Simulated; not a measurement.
# Charge state 0 of V_Li in LiLaO2 (P2_1/c), part 2 of 2

Aim: the structure, spin and electronic states of V_Li in LiLaO2 (P2_1/c) with charge 0. The model is a cell of 64 host atoms with 1 Li taken out.

Plane-wave PAW DFT, PBEsol and r2SCAN; relaxation and single points of a defect supercell.

So far: Set-up; Geometry, PBEsol.

## Step 2: Geometry, PBEsol (continued)

Level of this step: plane-wave PAW DFT, PBEsol; relaxation of all atoms of a defect supercell.

The steps of the relaxation:

```
step  energy less that of the first step (eV)  largest force component (eV/Å)
   1                                   0.0000                          1.4463
   2                                  -0.8755                          0.6984
   3                                  -1.1699                          0.1481
   4                                  -1.2138                          0.1234
   5                                  -1.2253                          0.0817
   6                                  -1.2279                          0.0379
   7                                  -1.2309                          0.0324
   8                                  -1.2302                          0.0540
   9                                  -1.2340                          0.0144
  10                                  -1.2336                          0.0290
  11                                  -1.2344                          0.0105
```

Relaxation steps 8, 10 were tried and not accepted.

The atoms that moved most (Å, from the sites as typed, ahead of the random displacement, the mean shift of all atoms taken out):

| atom | dx | dy | dz | length |
| --- | --- | --- | --- | --- |
| Li7 | -0.160 | 0.058 | -0.501 | 0.529 |
| La31 | -0.080 | -0.246 | -0.047 | 0.263 |
| O51 | -0.071 | -0.160 | 0.156 | 0.234 |
| O39 | 0.200 | 0.000 | 0.017 | 0.200 |
| O55 | -0.142 | 0.135 | 0.006 | 0.196 |
| La27 | 0.131 | 0.017 | -0.023 | 0.134 |
| Li13 | -0.018 | -0.058 | 0.098 | 0.116 |
| O43 | 0.054 | 0.025 | 0.093 | 0.110 |

The largest force component ends at 0.0105 eV/Å, within the tolerance of 0.02 eV/Å. The energy fell by 1.23 eV, counted from the randomly displaced start.

The atoms nearest to the centre after the run:

```csv
atom,distance (Å)
O51,2.124
O55,2.189
O43,2.234
O39,2.284
La31,2.494
La27,2.819
O56,2.954
La26,3.087
```

## Step 3: Levels and charges at this geometry

The relaxed structure is kept and the sampling changed to a 2×2×2 shifted mesh. This run also reports how far each state near the gap is spread, and the spin density at the nuclei.

The sampling is now a 2×2×2 shifted mesh.

q0_M1.point/input.yaml

```yaml
crystal:
  checkpoint: "../q0_M1.relax_smeared.run"
  host: checkpoint
basis:
  ecutwfc: 420
  xc_grid: 2
hamiltonian:
  xc: pbesol
kpoints:
  mp_grid: { grid: [2, 2, 2], shift: [0.5, 0.5, 0.5] }
magnetization:
  spin_polarized: true
  initial_magnetization: 1
  spin_locking: { lock_magnetization: hard }
scf:
  occupations: { method: fermi_dirac, width: 0.01 }
  max_iter: 100
output:
  forces: true
  eigenvalues: true
  charged_corrections:
    epsilon: [4.5, 4.58, 4.51]
    static_epsilon: [[20.94, 0.0, 1.74], [0.0, 19.87, 0.0], [1.74, 0.0, 23.55]]
    defect_position: [0.664295, 0.67611, 0.652774]
  eigenstates: { localisation: true }
  populations: true
  efg: {}
checkpoint:
  read: "../q0_M1.relax_smeared.run"
  write: "../q0_M1.point.run"
  compress: false
  write_wavefunctions: false
  write_every: 100000
```

The run is started by

```
$ dft run input.yaml --threads 4 --pin off --max-ram 7536MiB --backend cpu --events-out ev --progress --plain --runs-dir out
```

Numbers of over 12 decimals in the logs are rounded to 6 here.

Output:

```text
[...]
crystal.checkpoint: the structure is that of <dir>, a `relax` run, at its step 11: its result, under pbesol at a charge of 0 e; 63 atoms read, 0 with a starting moment; crystal.structure_sha256 for this input is
La: projections on atomic orbitals take those of the free atom [Kr 4d10] 4f0 5s2 5p6 5d1 6s2, of charge +0.00 (hamiltonian.pseudopotentials.projection_atoms); the dataset's partial waves leave at most 1.9e-5 of an orbital's norm unspanned inside its sphere
La: output.efg is read without spin–orbit coupling, which moves field gradients at and beside such atoms by some per cent and up to a factor of two; PAW files take it under magnetization.noncollinear and magnetization.spin_orbit
[...]
Crystal: 63 atoms, lattice volume = 819.245 Å³
Basis set: ecut = 420 eV, 16015 PW (Γ), exchange–correlation on 150×128×150 points (8 copies of the dense FFT grid, shifted against one another)
Bands: 270, of which v1, the nominal top of the filled ones, is band 207 counted from 1 (206 counted from 0)
Symmetry: 1 space group operations
[...]
k-points: 4 of 8 (time reversal used)
[...]
Stability of the state it starts from, as read at its close in the collinear treatment: not read negative (Ritz values of 1 − χ₀K, real part plus size of imaginary part, from 1.0 to 1.2, by its mixing steps under no symmetry); [...]
Starting moments: Σ|m| = 1 μB on 63 of 63 sites; this step starts from the density that it was given
[...]
iter 1 solved again at ethr=1.01e-5 eV; its pass at ethr=3.10e-3 eV (dr2=4.18e-2 eV) is discarded
SCF iter   1: F=—  HF=-119670.020113 eV  |F-HF|=—  |Δ(HF+E_count)|=         —  Δρ=1.97e-3 (↑8.98e-5 ↓1.97e-3)  dr2=4.15e-2  dr2_m=7.40e-3  M=1.000 μB ∫|m|=1.133 μB  β_m=0.30  ethr=1.01e-5  ⟨swp⟩=9.5  Hψ=14891  notcnv=0  defer=2
[...]
spin=Collinear: Kerker preconditioning applied to the charge; magnetization (m = ρ↑ − ρ↓) channel mixes plain (no charge-response kernel on spin).
SCF iter   2: F=—  HF=-119670.017700 eV  |F-HF|=—  |Δ(HF+E_count)|=   2.41e-3  Δρ=1.01e-3 (↑3.29e-4 ↓1.01e-3)  dr2=1.00e-2  dr2_m=2.54e-3  M=1.000 μB ∫|m|=1.131 μB  β_m=0.40  ethr=1.01e-5  ⟨swp⟩=4.9  Hψ=2774  notcnv=0  defer=1
[...]
SCF iter  13: F=-119670.016528 eV  HF=-119670.016528 eV  |F-HF|=8.15e-10  |Δ(HF+E_count)|=   1.75e-9  Δρ=3.30e-7 (↑1.88e-7 ↓3.30e-7)  dr2=1.83e-9  dr2_m=1.80e-10  M=1.000 μB ∫|m|=1.132 μB  ethr=4.71e-12  ⟨swp⟩=3.0  Hψ=4305  notcnv=0
SCF 1 converged in 13 iterations: F = -119670.016528 eV  dr2 = 1.83e-9
[...]
SCF converged after 13 iterations
[...]
Magnetization: 1.0000 μB (207.0000 up, 206.0000 down)
Absolute magnetization: 1.1338 μB (∫|ρ↑−ρ↓|, with the PAW one-centre terms)
[...]
Per-site moments (μB) at R_I (Å): [(-0.000214257, 0.786177), (-0.000182974, 0.785838), (-0.000294767, 0.786580), [... 60 left out ...]
Free energy (F): -119670.016528 eV
[...]
Internal energy: -119670.010736 eV  (E = F + TS)
E sigma→0 (E₀):  -119670.013632 eV
Entropy (-TS):   -0.005792 eV (-0.092 meV/atom)
Fermi energy:    8.490052 (↑ 10.490456, ↓ 8.457784) eV
[...]
--- Forces (eV/Å), atoms counted from 1 ---
  atom   1  Li     0.00241650     0.00628360     0.02233545
  atom   2  Li     0.00868542    -0.00167980    -0.01000368
  [... 16 atoms left out ...]
  atom  19  La    -0.04065610    -0.00539058     0.00853954
  [... 6 atoms left out ...]
  atom  26  La    -0.00876246    -0.01135040    -0.01839542
  atom  27  La     0.04366370    -0.02347397     0.01691687
  [... 3 atoms left out ...]
  atom  31  La    -0.07942350     0.01307589    -0.01984124
  [... 7 atoms left out ...]
  atom  39  O     -0.01730335    -0.02613583     0.00010239
  [... 3 atoms left out ...]
  atom  43  O      0.02284869     0.02521428    -0.01108410
  [... 7 atoms left out ...]
  atom  51  O      0.05601848    -0.03881815    -0.01110887
  [... 3 atoms left out ...]
  atom  55  O      0.02824048    -0.01198764     0.00532535
  atom  56  O      0.00807823    -0.00391545    -0.01611707
  [... 7 atoms left out ...]
  max |Σ_I F_I| component: 1.75e-5 eV/Å
--- PAW observables at the nuclei: V_zz in 10²¹ V/m², potentials from the cell's mean, atoms counted from 1 ---
  atom   1  Li V_zz =    +0.118909   η = 0.9976   by run symmetry: allowed
            electrostatic potential = -173.967049 V   contact ρ = 93.102908 e/Å³   contact ρ_s (e/Å³): all electrons -0.003038, valence -0.002994
  [... 34 lines on atoms farther from the defect left out ...]
  atom  19  La V_zz =    +7.291089   η = 0.5561   by run symmetry: allowed
[...]
atom  26  La V_zz =    -9.830855   η = 0.4056   by run symmetry: allowed
[...]
atom  27  La V_zz =   +11.223402   η = 0.8010   by run symmetry: allowed
[...]
atom  31  La V_zz =    -5.323967   η = 0.9259   by run symmetry: allowed
[...]
atom  39  O  V_zz =    -1.174990   η = 0.4637   by run symmetry: allowed
[...]
atom  43  O  V_zz =    +1.610158   η = 0.6276   by run symmetry: allowed
[...]
atom  51  O  V_zz =    -1.352288   η = 0.6340   by run symmetry: allowed
[...]
atom  55  O  V_zz =    -1.719620   η = 0.2989   by run symmetry: allowed
[...]
atom  56  O  V_zz =    +1.819993   η = 0.3771   by run symmetry: allowed
[...]
--- Band table (eV; the first three rows and the last of 8) ---
[...]
[... further k-points left out ...]
--- Löwdin populations: 63 sites ---
  site symbol       q [e]    m [muB]
     0     Li      2.2556    -0.0006
     1     Li      2.2569    -0.0005
  [... 16 atoms left out ...]
    18     La     10.2376    -0.0009
  [... 6 atoms left out ...]
    25     La     10.2195    -0.0023
    26     La     10.1793    -0.0046
  [... 3 atoms left out ...]
    30     La     10.1283    -0.0042
  [... 7 atoms left out ...]
    38      O      6.5155     0.0257
  [... 3 atoms left out ...]
    42      O      6.5794     0.0390
  [... 7 atoms left out ...]
    50      O      6.6120     0.0605
  [... 3 atoms left out ...]
    54      O      6.6364     0.0285
    55      O      6.7068     0.0192
  [... 7 atoms left out ...]
  spilling = 0.004323 (of n_electrons = 413.000000)
```

It took 3.8 min on 4 threads of Arm Neoverse V1, shared host; peak memory 4.7 GiB; 14 min of CPU time.

In the SCF lines HF is the Harris–Foulkes energy and dr2 the Hartree energy of the density residual, in eV; the loop may stop once dr2 is under the threshold and the program's other checks hold. Hψ counts applications of the Hamiltonian.

Under PBEsol at a 2×2×2 shifted mesh the largest force component on this structure is 0.09 eV/Å.

From eigenstates.tsv, first k-point; energies on the run's zero. The participation number counts the atoms that a state is spread over, of 63; bands count from 0.

```
spin  band  energy (eV)  occupation  participation  largest share on  share
down   200        8.230        1.00           26.0               O58   0.10
down   201        8.270        1.00           35.8               O42   0.05
down   202        8.302        1.00           31.2               O39   0.06
down   203        8.318        1.00           28.2               O51   0.10
down   204        8.352        1.00           20.5               O43   0.14
down   205        8.444        0.80           32.2               O47   0.05
down   206        8.509        0.01           24.4               O49   0.08
down   207       12.616        0.00           36.9              La24   0.06
down   208       12.658        0.00           40.2              La20   0.05
down   209       12.678        0.00           36.7              La28   0.06
down   210       12.732        0.00           40.0              La26   0.05
  up   201        8.225        1.00           36.1               O60   0.05
  up   202        8.252        1.00           28.2               O63   0.09
  up   203        8.262        1.00           32.5               O57   0.08
  up   204        8.292        1.00           27.5               O43   0.10
  up   205        8.387        1.00           32.4               O58   0.06
  up   206        8.417        1.00           30.3               O63   0.06
  up   207       12.614        0.00           36.9              La24   0.06
  up   208       12.656        0.00           40.1              La20   0.05
  up   209       12.676        0.00           37.0              La28   0.06
  up   210       12.729        0.00           40.0              La26   0.05
  up   211       12.819        0.00           31.8              La18   0.08
```

Löwdin populations of the atoms near the centre, and their excess over far atoms of the same element, which can also hold differences between inequivalent host sites (the log counts sites from 0):

| atom | distance from the centre (Å) | electrons | excess |
| --- | --- | --- | --- |
| O51 | 2.12 | 6.612 | -0.084 |
| O55 | 2.19 | 6.636 | -0.060 |
| O43 | 2.23 | 6.579 | -0.117 |
| O39 | 2.28 | 6.516 | -0.181 |
| La31 | 2.49 | 10.128 | -0.117 |
| La27 | 2.82 | 10.179 | -0.066 |
| O56 | 2.95 | 6.707 | 0.010 |
| La26 | 3.09 | 10.220 | -0.025 |

The largest moments in the atoms' spheres: O46 0.06, O49 0.06, O38 0.05, O51 0.05, O44 0.05, O32 0.04 μB.

Isotropic hyperfine couplings from the contact spin densities (Fermi contact term with core polarisation, no dipolar part), the largest:

```csv
atom,isotope,distance from the centre (Å),contact spin density (e/Å³),A (MHz)
La19,139La,3.17,-0.0906,-8.5
La20,139La,4.61,-0.0748,-7.1
La27,139La,2.82,-0.0737,-7.0
La22,139La,3.62,-0.0635,-6.0
La17,139La,5.44,-0.0578,-5.5
La30,139La,5.72,-0.0531,-5.0
La31,139La,2.49,-0.0530,-5.0
La25,139La,6.46,-0.0499,-4.7
La24,139La,5.36,-0.0478,-4.5
La23,139La,4.58,-0.0402,-3.8
```

## Step 4: Single point, r2SCAN

r2SCAN on the same structure is run to see how far the result rests on the functional, though not on the errors that semilocal functionals share; the sampling changes too, to one point at (¼, ¼, ¼), so differences hold both changes.

The sampling is now one point at (¼, ¼, ¼).

q0_M1.r2scan/input.yaml

```yaml
crystal:
  checkpoint: "../q0_M1.relax_smeared.run"
  host: checkpoint
basis:
  ecutwfc: 500
  xc_grid: 2
hamiltonian:
  xc: r2scan
kpoints:
  mp_grid: { grid: [1, 1, 1], shift: [0.25, 0.25, 0.25] }
magnetization:
  spin_polarized: true
  initial_magnetization: 1
  spin_locking: { lock_magnetization: hard }
scf:
  occupations: { method: fermi_dirac, width: 0.01 }
  max_iter: 100
output:
  forces: true
  eigenvalues: true
  charged_corrections:
    epsilon: [4.5, 4.58, 4.51]
    static_epsilon: [[20.94, 0.0, 1.74], [0.0, 19.87, 0.0], [1.74, 0.0, 23.55]]
    defect_position: [0.664295, 0.67611, 0.652774]
checkpoint:
  write: "../q0_M1.r2scan.run"
  compress: false
  write_wavefunctions: false
  write_every: 100000
```

Output:

```text
[...]
Warning: This run holds its total moment fixed (magnetization.spin_locking.lock_magnetization: hard) and mixes its density by anderson or broyden (scf.mixing.algorithm, typed or taken by auto). [...]
[...]
Crystal: 63 atoms, lattice volume = 819.245 Å³
Basis set: ecut = 500 eV, 20857 PW (Γ), exchange–correlation on 162×144×162 points (8 copies of the dense FFT grid, shifted against one another)
Bands: 270, of which v1, the nominal top of the filled ones, is band 207 counted from 1 (206 counted from 0)
Symmetry: 1 space group operations
[...]
k-points: 1
[...]
Starting moments: Σ|m| = 1 μB on 63 of 63 sites
[...]
Entropy (-TS):   -0.003816 eV (-0.061 meV/atom)
Fermi energy:    8.364272 (↑ 10.653606, ↓ 8.364249) eV
[...]
--- Forces (eV/Å), atoms counted from 1 ---
  atom   1  Li     0.01216797    -0.02282836    -0.02023644
  atom   2  Li    -0.00401750    -0.03258809    -0.00433459
  [... 16 atoms left out ...]
  atom  19  La     0.00031397     0.07049370     0.04099623
  [... 6 atoms left out ...]
  atom  26  La     0.00480650    -0.05833342    -0.04437423
  atom  27  La    -0.00075782    -0.01285006    -0.04810527
  [... 3 atoms left out ...]
  atom  31  La     0.03519283    -0.03067112     0.01240653
  [... 7 atoms left out ...]
  atom  39  O     -0.09148848    -0.02085116    -0.03077334
  [... 3 atoms left out ...]
  atom  43  O     -0.14551248     0.00482230     0.01999808
  [... 7 atoms left out ...]
  atom  51  O     -0.06272498     0.00242301    -0.09250019
  [... 3 atoms left out ...]
  atom  55  O     -0.06355727     0.09602994     0.15033452
  atom  56  O     -0.01484118    -0.02746071     0.12326341
  [... 7 atoms left out ...]
  max |Σ_I F_I| component: 3.06e-3 eV/Å
--- Band table (eV) ---
[...]
[key lines of the parts left out:]
SCF converged after 20 iterations
Magnetization: 1.0000 μB (207.0000 up, 206.0000 down)
Free energy (F): -121613.439390 eV
```

Wall time 2.3 min (4 threads); peak memory 3.6 GiB; 9.1 min of CPU time.

Under r2SCAN at one point at (¼, ¼, ¼) the largest force component on this structure is 0.16 eV/Å, so it isn't at rest in these settings. Filled and empty levels lie 0.06 eV apart, against 0.04 eV under PBEsol at the same k-points.

The largest moments in the atoms' spheres: O49 0.09, O46 0.08, O51 0.07, O44 0.06, O38 0.06, O36 0.05 μB.

From the caveats of place-levels on the PBEsol run of this state at a 2×2×2 shifted mesh, each cut to its opening words:

- charge 0 (1 μB): its displacements don't fall off away from the defect: farther atoms stand 0.042 Å off the host's places
- charge 0 (1 μB): its moments are held at its close (magnetization.spin_locking), by a field of 0.032 eV a Bohr magneton, and its energy and levels are of the state that this [...]

## Step 5: Results

```json
{"charge": "0", "total moment": "1.00 μB, locked in the input", "energy gained in the first finished relaxation of this state as set up": "1.23 eV, from the randomly displaced start", "largest displacement from the ideal sites (PBEsol)": "0.53 Å", "atoms nearest to the centre (PBEsol)": "O 2.12, O 2.19, O 2.23, O 2.28, La 2.49, La 2.82 Å", "states at the filling edge": "filled in part", "largest moment in an atom's sphere": "0.09 μB on O49; 1 other comes within a tenth of that"}
```

**Reading.** At charge 0 the cell relaxes by 1.23 eV from its start (a figure that depends in part on that start) in its first finished relaxation; after the last one (PBEsol) atoms stand up to 0.53 Å from the ideal sites. place-levels (PBEsol) holds charge 0 at 1 μB, and puts (+1/0) at 0.00 eV (with band filling) and (0/−1) at 0.00 eV above the valence top, with a gap of 3.74 eV. The energy fell by 1.234 eV from the randomly displaced start; against the sites as typed, Li7 ends farthest off, by 0.53 Å, once the mean shift is taken out. Under PBEsol at a 2×2×2 shifted mesh, some levels at the filling edge are filled in part, under a smearing of 0.01 eV. Under PBEsol the spin or a carrier reads as spread out; as far as it is, those hyperfine couplings shrink as the cell grows and aren't those of a centre alone. Fixed occupations did not converge here, and a width of 0.01 eV did. What this leaves open: PBEsol makes the gap too small and tends to spread out bound carriers; spin–orbit coupling, which can matter with heavy atoms, is left out.

[Logs are printed without paths, hosts, clocks, repeated set-up lines and the standing remarks that a program may print on its own settings, such as how far it seeks lower states.]

[Hosts, paths, dates, database ids (printed as entryN), source tags and the programs' standing remarks are cut or masked in the printed files.]

[A defect's name tells the site on which it was built; relaxed atoms can leave that site.]

[For some hosts the program warned that the k-mesh of the response run may be too coarse for force constants and the static dielectric constant; such warnings are not shown here.]
